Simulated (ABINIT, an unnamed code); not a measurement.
# GdP (Fm-3m): zone-centre phonons, part 2 of 2

Wanted: the vibrations of GdP (Fm-3m) at Γ, by two programs.

ABINIT 10.8.3; DFT PBE, scalar-relativistic, plane waves, PseudoDojo norm-conserving, 4f in core pseudopotentials.

So far. Step 4 (Linear response at Γ): The acoustic modes at Γ come out as far as 3.7 cm⁻¹ from zero, where they should vanish, a small numerical error. The relaxed cell has a = 5.723 Å (conventional setting).

## (5) Zone-centre analysis

anaddb reads the merged derivatives and imposes the acoustic sum rule.

anaddb.abi

```
ddb_filepath "gamma_DDB"
output_file "anaddb.abo"
outdata_prefix "anaddb"
asr 1
chneut 1
enunit 2
eivec 1
nph1l 1
qph1l 0.0 0.0 0.0 1.0
```

mrgddb.in

```
gamma_DDB
merged
2
dfpt_gammao_DDB
gso_DDB
```

Started as:

```
> mrgddb < mrgddb.in > mrgddb.log
> OMP_NUM_THREADS=1 anaddb anaddb.abi > anaddb.log
```

Numbers of over 12 decimals in the logs are rounded to 6 here.

anaddb.abo, the main output file:

```text
-outvars_anaddb: echo values of input variables ----------------------

 Miscellaneous information :
      enunit         2
       eivec         1
         asr         1
 First list of wavevector (reduced coord.) :
       nph1l         1
       qph1l
                     0.00000000E+00  0.00000000E+00  0.00000000E+00    1.000E+00

================================================================================

 read the DDB information and perform some checks

  ==== Info on the Cryst% object ====
 Real(R)+Recip(G) space primitive vectors, cartesian coordinates (Bohr,Bohr^-1):
 R(1)=  0.0000000  5.4078581  5.4078581  G(1)= -0.0924580  0.0924580  0.0924580
 R(2)=  5.4078581  0.0000000  5.4078581  G(2)=  0.0924580 -0.0924580  0.0924580
 R(3)=  5.4078581  5.4078581  0.0000000  G(3)=  0.0924580  0.0924580 -0.0924580
 Unit cell volume ucvol=  3.1630486E+02 bohr^3
 Angles (23,13,12)=  6.00000000E+01  6.00000000E+01  6.00000000E+01 degrees
 Time-reversal symmetry is present
 Reduced atomic positions [iatom, xred, symbol]:
    1)    0.0000000  0.0000000  0.0000000  Gd
    2)    0.5000000  0.5000000  0.5000000   P

 DDB file with 3 blocks has been read.

================================================================================

 Treat the first list of vectors

  Phonon wavevector (reduced coordinates) :  0.00000  0.00000  0.00000
 Phonon energies in Hartree :
   0.000000E+00  0.000000E+00  0.000000E+00  9.944639E-04  9.944639E-04
   9.944639E-04
 Phonon energies in meV     :
-  0.000000E+00  0.000000E+00  0.000000E+00  2.706074E+01  2.706074E+01
-  2.706074E+01
 Phonon frequencies in cm-1    :
-  0.000000E+00  0.000000E+00  0.000000E+00  2.182596E+02  2.182596E+02
-  2.182596E+02
 Phonon frequencies in Thz     :
-  0.000000E+00  0.000000E+00  0.000000E+00  6.543258E+00  6.543258E+00
-  6.543258E+00
 Phonon energies in Kelvin  :
-  0.000000E+00  0.000000E+00  0.000000E+00  3.140269E+02  3.140269E+02
-  3.140269E+02

 Eigendisplacements
 (will be given, for each mode : in cartesian coordinates
   for each atom the real part of the displacement vector,
   then the imaginary part of the displacement vector - absolute values smaller than 1.0d-7 are set to zero)
  Mode number    1   Energy    0.000000E+00
 Attention : low frequency mode.
   (Could be unstable or acoustic mode)
-  1  0.00000000E+00  0.00000000E+00  1.70719317E-03
-     0.00000000E+00  0.00000000E+00  0.00000000E+00
-  2  0.00000000E+00  0.00000000E+00  1.70719462E-03
-     0.00000000E+00  0.00000000E+00  0.00000000E+00
  Mode number    2   Energy    0.000000E+00
 Attention : low frequency mode.
   (Could be unstable or acoustic mode)
-  1  0.00000000E+00 -1.70719317E-03  0.00000000E+00
-     0.00000000E+00  0.00000000E+00  0.00000000E+00
-  2  0.00000000E+00 -1.70719462E-03  0.00000000E+00
-     0.00000000E+00  0.00000000E+00  0.00000000E+00
  Mode number    3   Energy    0.000000E+00
 Attention : low frequency mode.
   (Could be unstable or acoustic mode)
-  1  1.70719317E-03  0.00000000E+00  0.00000000E+00
-     0.00000000E+00  0.00000000E+00  0.00000000E+00
-  2  1.70719462E-03  0.00000000E+00  0.00000000E+00
-     0.00000000E+00  0.00000000E+00  0.00000000E+00
  Mode number    4   Energy    9.944639E-04
-  1  0.00000000E+00  0.00000000E+00 -7.57678011E-04
-     0.00000000E+00  0.00000000E+00  0.00000000E+00
-  2 -1.18205330E-07  0.00000000E+00  3.84663529E-03
-     0.00000000E+00  0.00000000E+00  0.00000000E+00
  Mode number    5   Energy    9.944639E-04
-  1  0.00000000E+00 -7.57678011E-04  0.00000000E+00
-     0.00000000E+00  0.00000000E+00  0.00000000E+00
-  2 -1.79153276E-07  3.84663529E-03  0.00000000E+00
-     0.00000000E+00  0.00000000E+00  0.00000000E+00
  Mode number    6   Energy    9.944639E-04
-  1  7.57678011E-04  0.00000000E+00  0.00000000E+00
-     0.00000000E+00  0.00000000E+00  0.00000000E+00
-  2 -3.84663529E-03 -1.79154270E-07 -1.18203823E-07
-     0.00000000E+00  0.00000000E+00  0.00000000E+00

 Analysis of degeneracies and characters (maximum tolerance=1.00E-06 a.u.)
 For each vibration mode, or group of modes if degenerate,
 the characters are given for each symmetry operation (see the list in the log file).
 Symmetry characters of vibration mode #   1
       degenerate with vibration modes #   2 to    3
  3.0 -3.0 -1.0  1.0 -1.0  1.0 -1.0  1.0  1.0 -1.0 -1.0  1.0  1.0 -1.0 -1.0  1.0
 -0.0  0.0 -0.0  0.0 -0.0  0.0  0.0 -0.0  1.0 -1.0 -1.0  1.0 -1.0  1.0  1.0 -1.0
  0.0 -0.0 -0.0  0.0  0.0 -0.0 -0.0  0.0  1.0 -1.0  1.0 -1.0 -1.0  1.0 -1.0  1.0
 Symmetry characters of vibration mode #   4
       degenerate with vibration modes #   5 to    6
  3.0 -3.0 -1.0  1.0 -1.0  1.0 -1.0  1.0  1.0 -1.0 -1.0  1.0  1.0 -1.0 -1.0  1.0
  0.0 -0.0 -0.0  0.0  0.0 -0.0 -0.0  0.0  1.0 -1.0 -1.0  1.0 -1.0  1.0  1.0 -1.0
  0.0 -0.0  0.0 -0.0 -0.0  0.0  0.0 -0.0  1.0 -1.0  1.0 -1.0 -1.0  1.0 -1.0  1.0
-
```

Read from the output:

* highest optical zone-centre mode (no LO-TO term): 218.3 cm⁻¹
* lowest optical zone-centre mode: 218.3 cm⁻¹

No LO-TO term; unit eigenvectors of the mass-weighted matrix, from anaddb's displacements. Modes at Γ, with each element's share of the kinetic energy:

| mode | frequency (cm⁻¹) | symmetry | Gd % | P % |
| --- | --- | --- | --- | --- |
| 1 | 0.0 | acoustic | 84 | 16 |
| 2 | 0.0 | acoustic | 84 | 16 |
| 3 | 0.0 | acoustic | 84 | 16 |
| 4 | 218.3 | T1u | 16 | 84 |
| 5 | 218.3 | T1u | 16 | 84 |
| 6 | 218.3 | T1u | 16 | 84 |

Displacements in mode 4 (218.3 cm⁻¹), the largest set to 1:
```
Gd1  0.00  0.00 -0.20
P2   0.00  0.00  1.00
```

The rule moves no optical mode by more than 0.1 cm⁻¹.

## (6) Sum rules set otherwise (asr 0)

Without the rule the raw error of the acoustic modes shows.

anaddb.abi: that of step 5 with these lines changed.

```diff
@@ -3,4 +3,4 @@
 outdata_prefix "anaddb"
-asr 1
-chneut 1
+asr 0
+chneut 0
 enunit 2
```

mrgddb.in is that of step 5.

anaddb.abo, the main output file:

```text
-outvars_anaddb: echo values of input variables ----------------------

 Miscellaneous information :
      enunit         2
       eivec         1
      chneut         0
 First list of wavevector (reduced coord.) :
       nph1l         1
       qph1l
                     0.00000000E+00  0.00000000E+00  0.00000000E+00    1.000E+00

================================================================================

 read the DDB information and perform some checks

  ==== Info on the Cryst% object ====
 Real(R)+Recip(G) space primitive vectors, cartesian coordinates (Bohr,Bohr^-1):
 R(1)=  0.0000000  5.4078581  5.4078581  G(1)= -0.0924580  0.0924580  0.0924580
 R(2)=  5.4078581  0.0000000  5.4078581  G(2)=  0.0924580 -0.0924580  0.0924580
 R(3)=  5.4078581  5.4078581  0.0000000  G(3)=  0.0924580  0.0924580 -0.0924580
 Unit cell volume ucvol=  3.1630486E+02 bohr^3
 Angles (23,13,12)=  6.00000000E+01  6.00000000E+01  6.00000000E+01 degrees
 Time-reversal symmetry is present
 Reduced atomic positions [iatom, xred, symbol]:
    1)    0.0000000  0.0000000  0.0000000  Gd
    2)    0.5000000  0.5000000  0.5000000   P

 DDB file with 3 blocks has been read.

================================================================================

 Treat the first list of vectors

  Phonon wavevector (reduced coordinates) :  0.00000  0.00000  0.00000
 Phonon energies in Hartree :
   1.692860E-05  1.692860E-05  1.692860E-05  9.943738E-04  9.943738E-04
   9.943738E-04
 Phonon energies in meV     :
-  4.606508E-01  4.606508E-01  4.606508E-01  2.705829E+01  2.705829E+01
-  2.705829E+01
 Phonon frequencies in cm-1    :
-  3.715399E+00  3.715399E+00  3.715399E+00  2.182398E+02  2.182398E+02
-  2.182398E+02
 Phonon frequencies in Thz     :
-  1.113849E-01  1.113849E-01  1.113849E-01  6.542665E+00  6.542665E+00
-  6.542665E+00
 Phonon energies in Kelvin  :
-  5.345630E+00  5.345630E+00  5.345630E+00  3.139984E+02  3.139984E+02
-  3.139984E+02

 Eigendisplacements
 (will be given, for each mode : in cartesian coordinates
   for each atom the real part of the displacement vector,
   then the imaginary part of the displacement vector - absolute values smaller than 1.0d-7 are set to zero)
  Mode number    1   Energy    1.692860E-05
-  1  0.00000000E+00  0.00000000E+00  1.70699569E-03
-     0.00000000E+00  0.00000000E+00  0.00000000E+00
-  2  0.00000000E+00  0.00000000E+00  1.70819684E-03
-     0.00000000E+00  0.00000000E+00  0.00000000E+00
  Mode number    2   Energy    1.692860E-05
-  1  1.14107997E-07  1.70699568E-03  0.00000000E+00
-     0.00000000E+00  0.00000000E+00  0.00000000E+00
-  2  1.14188290E-07  1.70819683E-03  0.00000000E+00
-     0.00000000E+00  0.00000000E+00  0.00000000E+00
  Mode number    3   Energy    1.692860E-05
-  1  1.70699568E-03 -1.14109389E-07  0.00000000E+00
-     0.00000000E+00  0.00000000E+00  0.00000000E+00
-  2  1.70819683E-03 -1.14189684E-07  0.00000000E+00
-     0.00000000E+00  0.00000000E+00  0.00000000E+00
  Mode number    4   Energy    9.943738E-04
-  1  0.00000000E+00  0.00000000E+00 -7.58122812E-04
-     0.00000000E+00  0.00000000E+00  0.00000000E+00
-  2  0.00000000E+00  0.00000000E+00  3.84619034E-03
-     0.00000000E+00  0.00000000E+00  0.00000000E+00
  Mode number    5   Energy    9.943738E-04
-  1  0.00000000E+00  7.58122812E-04  0.00000000E+00
-     0.00000000E+00  0.00000000E+00  0.00000000E+00
-  2  0.00000000E+00 -3.84619034E-03  0.00000000E+00
-     0.00000000E+00  0.00000000E+00  0.00000000E+00
  Mode number    6   Energy    9.943738E-04
-  1  7.58122812E-04  0.00000000E+00  0.00000000E+00
-     0.00000000E+00  0.00000000E+00  0.00000000E+00
-  2 -3.84619034E-03  0.00000000E+00  0.00000000E+00
-     0.00000000E+00  0.00000000E+00  0.00000000E+00

 Analysis of degeneracies and characters (maximum tolerance=1.00E-06 a.u.)
 For each vibration mode, or group of modes if degenerate,
 the characters are given for each symmetry operation (see the list in the log file).
 Symmetry characters of vibration mode #   1
       degenerate with vibration modes #   2 to    3
  3.0 -3.0 -1.0  1.0 -1.0  1.0 -1.0  1.0  1.0 -1.0 -1.0  1.0  1.0 -1.0 -1.0  1.0
 -0.0  0.0  0.0 -0.0 -0.0  0.0  0.0 -0.0  1.0 -1.0 -1.0  1.0 -1.0  1.0  1.0 -1.0
 -0.0  0.0 -0.0  0.0  0.0 -0.0  0.0 -0.0  1.0 -1.0  1.0 -1.0 -1.0  1.0 -1.0  1.0
 Symmetry characters of vibration mode #   4
       degenerate with vibration modes #   5 to    6
  3.0 -3.0 -1.0  1.0 -1.0  1.0 -1.0  1.0  1.0 -1.0 -1.0  1.0  1.0 -1.0 -1.0  1.0
 -0.0  0.0  0.0 -0.0 -0.0  0.0 -0.0  0.0  1.0 -1.0 -1.0  1.0 -1.0  1.0  1.0 -1.0
  0.0 -0.0 -0.0  0.0 -0.0  0.0 -0.0  0.0  1.0 -1.0  1.0 -1.0 -1.0  1.0 -1.0  1.0
-
```

Numbers from this step:

```yaml
highest_optical_zone_centre_mode_no_lo_to_term: 218.2 cm⁻¹
lowest_optical_zone_centre_mode: 218.2 cm⁻¹
```

Zone-centre frequencies as printed; negative means imaginary. Modes:

```csv
mode,frequency (cm⁻¹)
1,3.72
2,3.72
3,3.72
4,218.2
5,218.2
6,218.2
```

## (7) Cross-check with the unnamed code

A second program on the same cell, potentials, cutoff and meshes tests the implementation of the phonon response, not its convergence.

This step: DFT PBE, scalar-relativistic, plane waves, norm-conserving pseudopotentials, 4f in core (unnamed code).

input.yaml

```yaml
crystal:
  lattice:
    - [0.0, 2.8617152773, 2.8617152773]
    - [2.8617152773, 0.0, 2.8617152773]
    - [2.8617152773, 2.8617152773, 0.0]
  atoms:
    - { symbol: Gd, position: [0.0, 0.0, 0.0] }
    - { symbol: P, position: [0.5, 0.5, 0.5] }
kpoints:
  mp_grid: { grid: [12, 12, 12] }
hamiltonian:
  xc: pbe
  pseudopotentials:
    kind: nc
    paw: { Gd: "pseudopotentials/pbe/nc/lanthanide_3plus/Gd.nc.paw" }
    accuracy: standard
scf:
  occupations: { method: gaussian, width: 0.27211 }
output:
  eigenvalues: true
basis:
  ecutwfc: 598.65
phonons:
  method: dfpt
```

Started as:

```
> dft run input.yaml --threads 4 --pin off --max-ram 8192MiB --backend cpu --events-out ev --progress --plain --runs-dir out
```

Output:

```text
Warning: basis.ecutwfc = 598.65 eV is below the records' recommended 707.496042 eV, and the density's cutoff is lower with it unless basis.ecutrho_ratio is high enough to keep the records' density cutoff: compare with a run at a higher cutoff
Engine: dft, x86_64-unknown-linux-gnu
Pseudopotentials: kind: nc
Pseudopotential: Gd, nc, valence charge 11, recommended cutoff 707.496042 eV (normal), <dir>
Pseudopotential: P, nc, valence charge 5, recommended cutoff 598.650497 eV (normal), P.nc.paw (PseudoDojo's, or run here from an input of PseudoDojo's; its table is named by hamiltonian.pseudopotentials.accuracy)
Functional definition: PBE
  parameter kappa = 0.804
  parameter beta = 0.066725
  exchange = pbe_x(kappa = kappa, mu = beta*pi^2/3)
  correlation = pbe_c(beta = beta)
Crystal: 2 atoms, lattice volume = 46.872 Å³
Basis set: ecut = 598.65 eV, 1471 PW (Γ), exchange–correlation on 72×72×72 points (8 copies of the dense FFT grid, shifted against one another)
Bands: 12, of which v1, the nominal top of the filled ones, is band 8 counted from 1 (7 counted from 0)
Symmetry: 48 space group operations
k-points: 163 of 1728 (irreducible under 8 space group operations, time reversal used)
Non-local potential: Gd, projectors of the file, l = 0: 2, l = 1: 2, l = 2: 2, l = 3: 1
Non-local potential: P, projectors of the file, l = 0: 2, l = 1: 2, l = 2: 2
Initial density: superposition of atomic densities (chi_scale 0.1, normalization cell, long waves kept (reshape's long-wave potential 0.00 eV rms))
Initial wavefunctions: pseudopotential atomic-orbital guess
Functional: x = pbe(κ = 0.804, μ = 0.219515), c = pbe(β = 0.066725)
SCF iter   1: F=—  HF=-1323.808681 eV  |F-HF|=—  |Δ(HF+E_count)|=         —  Δρ=2.37e-2  dr2=3.42e-1  ethr=3.10e-3  ⟨swp⟩=6.6  Hψ=16343  notcnv=0
preconditioner: auto → Kerker (q_TF=auto, 2.281 Å⁻¹)  [metal: Δε(μ)=0.086 eV  Ē_g=7.682 eV  σ=0.272 eV  W_gap=0.17  n_scr=14 (ndim 8)  ℏωp=15.3 eV  f_vac=0.000  D(μ)=0.19/eV (n_scr^D=0)]
SCF iter   2: F=—  HF=-1323.775519 eV  |F-HF|=—  |Δ(HF+E_count)|=   3.32e-2  Δρ=1.47e-2  dr2=1.17e-1  ethr=2.14e-3  ⟨swp⟩=1.7  Hψ=3667  notcnv=0
SCF iter   3: F=—  HF=-1323.773166 eV  |F-HF|=—  |Δ(HF+E_count)|=   2.35e-3  Δρ=2.32e-3  dr2=2.52e-3  ethr=7.31e-4  ⟨swp⟩=2.2  Hψ=2622  notcnv=0
SCF iter   4: F=—  HF=-1323.774427 eV  |F-HF|=—  |Δ(HF+E_count)|=   1.26e-3  Δρ=4.97e-4  dr2=1.09e-4  ethr=1.57e-5  ⟨swp⟩=2.5  Hψ=3287  notcnv=0
SCF iter   5: F=—  HF=-1323.774485 eV  |F-HF|=—  |Δ(HF+E_count)|=   5.81e-5  Δρ=1.04e-4  dr2=6.19e-6  ethr=6.83e-7  ⟨swp⟩=2.4  Hψ=3062  notcnv=0
SCF iter   6: F=—  HF=-1323.774487 eV  |F-HF|=—  |Δ(HF+E_count)|=   1.87e-6  Δρ=1.66e-5  dr2=6.13e-8  ethr=3.87e-8  ⟨swp⟩=2.3  Hψ=3208  notcnv=0
SCF iter   7: F=—  HF=-1323.774487 eV  |F-HF|=—  |Δ(HF+E_count)|=   1.30e-7  Δρ=1.41e-6  dr2=3.92e-10  ethr=3.83e-10  ⟨swp⟩=2.9  Hψ=3867  notcnv=0
SCF iter   8: F=-1323.774487 eV  HF=-1323.774487 eV  |F-HF|=3.41e-12  |Δ(HF+E_count)|=  8.83e-10  Δρ=1.44e-7  dr2=8.17e-12  ethr=1.00e-12  ⟨swp⟩=9.0  Hψ=17677  notcnv=0
SCF 1 converged in 8 iterations: F = -1323.774487 eV  dr2 = 8.17e-12
DFPT response loops at Γ: preconditioner auto → Kerker (q_TF=auto, 2.281 Å⁻¹) (partly filled bands, converged f_vac=0.000); β = 1.00, the filter's whole step (`scf.mixing.beta` (0.50) is not read by the response loops under this deck's `scf.mixing.preconditioner`; to damp them name `kerker` or `kerker_dos`, under which they read `scf.mixing.beta`, and type it under 1.00, their step now; both keys bind the ground state too); Broyden in place of MSR1
SCF converged after 8 iterations
Free energy (F): -1323.774487 eV
Harris-Foulkes:  -1323.774487 eV  (|F-HF|=3.41e-12)
Internal energy: -1323.766022 eV  (E = F + TS)
E sigma→0 (E₀):  -1323.770255 eV
Entropy (-TS):   -0.008466 eV (-4.233 meV/atom)
Fermi energy:    9.691470 eV
--- Per-component energies (eV) ---
  E_band       = -90.391749
  E_kinetic    = 341.537061
  E_local      = -560.531647  (includes V_loc(G=0)·N_el)
  E_nonlocal   = 67.479036
  E_hartree    = 158.422750
  E_xc         = -337.818412
  E_vxc        = -255.721715  (∫ρ·V_xc dr)
  E_ewald      = -992.854809
  E_smearing   = -0.008466  (= −TS)
  E_closure    = 0.000000  (closes the sum)
  Σ components = -1323.774487   (vs F -1323.774487, Δ=0.00e0)
--- Band table (eV; the first three rows and the last of 163) ---
  k-point 0: bands = [... 4 lower, -0.5970, 10.1304, 10.1304, 10.1304, 11.1725, 11.1725, 11.1725, 11.9500]
  k-point 1: bands = [... 4 lower, -0.5046, 9.4871, 9.6951, 9.6951, 11.3411, 11.3411, 11.4425, 12.4773]
  k-point 2: bands = [... 4 lower, -0.2421, 8.4049, 9.0086, 9.0086, 11.7069, 11.7069, 11.7158, 13.5674]
  k-point 162: bands = [... 4 lower, 0.6745, 7.4178, 7.6630, 7.6630, 12.6612, 12.6612, 13.8930, 15.0369]
--- Phonons (Γ-DFPT): 2 representative perturbations + reference, on 163 of 1728 k-points (Σ response iterations 6) ---
  k mesh reduced under 8 symmetry operations, with k and −k counted as one. Each operation leaves every solved perturbation unchanged. A smaller set is not used because it would not reduce the number of displacements times k-points to solve
  ASR residual: 8.692e-5 → 0.000e0 eV/Å²; symmetrization residual: 1.569e-7 eV/Å²
  ASR residual per site (eV/Å²): 8.69e-5 1.56e-5
  Γ frequencies (cm⁻¹): 0.00 0.00 0.00 218.29 218.29 218.29
  non-analytic LO–TO correction: not included (Born effective charges unavailable; polar crystals: no LO–TO splitting at Γ)
```

The job ended after 8.7 s (4 threads; peak memory 0.75 GiB).

Numbers from this step:

```yaml
sum_rule_residual_before_enforcement: 8.69e-5 eV/Å²
highest_optical_zone_centre_mode_no_lo_to_term: 218.3 cm⁻¹
lowest_optical_zone_centre_mode: 218.3 cm⁻¹
```

## (8) The two compared: ABINIT PseudoDojo and the unnamed code, PseudoDojo

Numbers from this step:

* root-mean-square difference: 0.03 cm⁻¹
* largest difference: 0.03 cm⁻¹

Frequencies side by side, by row:

| q (reciprocal lattice) | mode | ABINIT PseudoDojo (cm⁻¹) | unnamed code, PseudoDojo (cm⁻¹) |
| --- | --- | --- | --- |
| 0 0 0 | 1 | 0 | 0 |
| 0 0 0 | 2 | 0 | 0 |
| 0 0 0 | 3 | 0 | 0 |
| 0 0 0 | 4 | 218.3 | 218.3 |
| 0 0 0 | 5 | 218.3 | 218.3 |
| 0 0 0 | 6 | 218.3 | 218.3 |

At the zone centre the largest difference (acoustic modes at Γ apart) is 0.01 % of the highest mode.

## (9) Outcome

```json
{
  "space group after relaxation": "Fm-3m",
  "volume per atom": "23.4 Å³",
  "highest optical zone-centre mode (no LO-TO term)": "218.3 cm⁻¹",
  "imaginary optical modes at the zone centre (no q mesh in this session)": "none",
  "largest difference from the unnamed code, PseudoDojo": "0.03 cm⁻¹"
}
```

At the PBE level the optical modes of GdP (Fm-3m) at the zone centre lie at 218 cm⁻¹. ABINIT PseudoDojo and the unnamed code, PseudoDojo agree to 0.03 cm⁻¹ (0.01 % of the highest mode compared) on all solved modes but the acoustic ones at Γ, without the LO-TO term. These are harmonic frequencies at zero temperature: anharmonic shifts and linewidths and thermal expansion are left out. Spin-orbit coupling is left out, which can matter for the heavy elements here. In a metal the frequencies hang on the k mesh and the smearing, most of all near Kohn anomalies. The 4f electrons are frozen in the core as for a trivalent ion, so their moments and any magnetic order are left out. The unnamed code warns that the cutoff lies 15 % under the one recommended for these files; agreement at one cutoff is not convergence. The structure comes from a database by way of an earlier relaxation and need not be the phase that is stable at ambient conditions.

[Host names and launcher messages were left out of these logs when they were recorded.]

[Logs are printed without paths, hosts, clocks, repeated set-up lines and the standing remarks that a program may print on its own settings, such as how far it seeks lower states.]

[Hosts, paths, dates, database ids (printed as entryN), source tags and the programs' standing remarks are cut or masked in the printed files.]
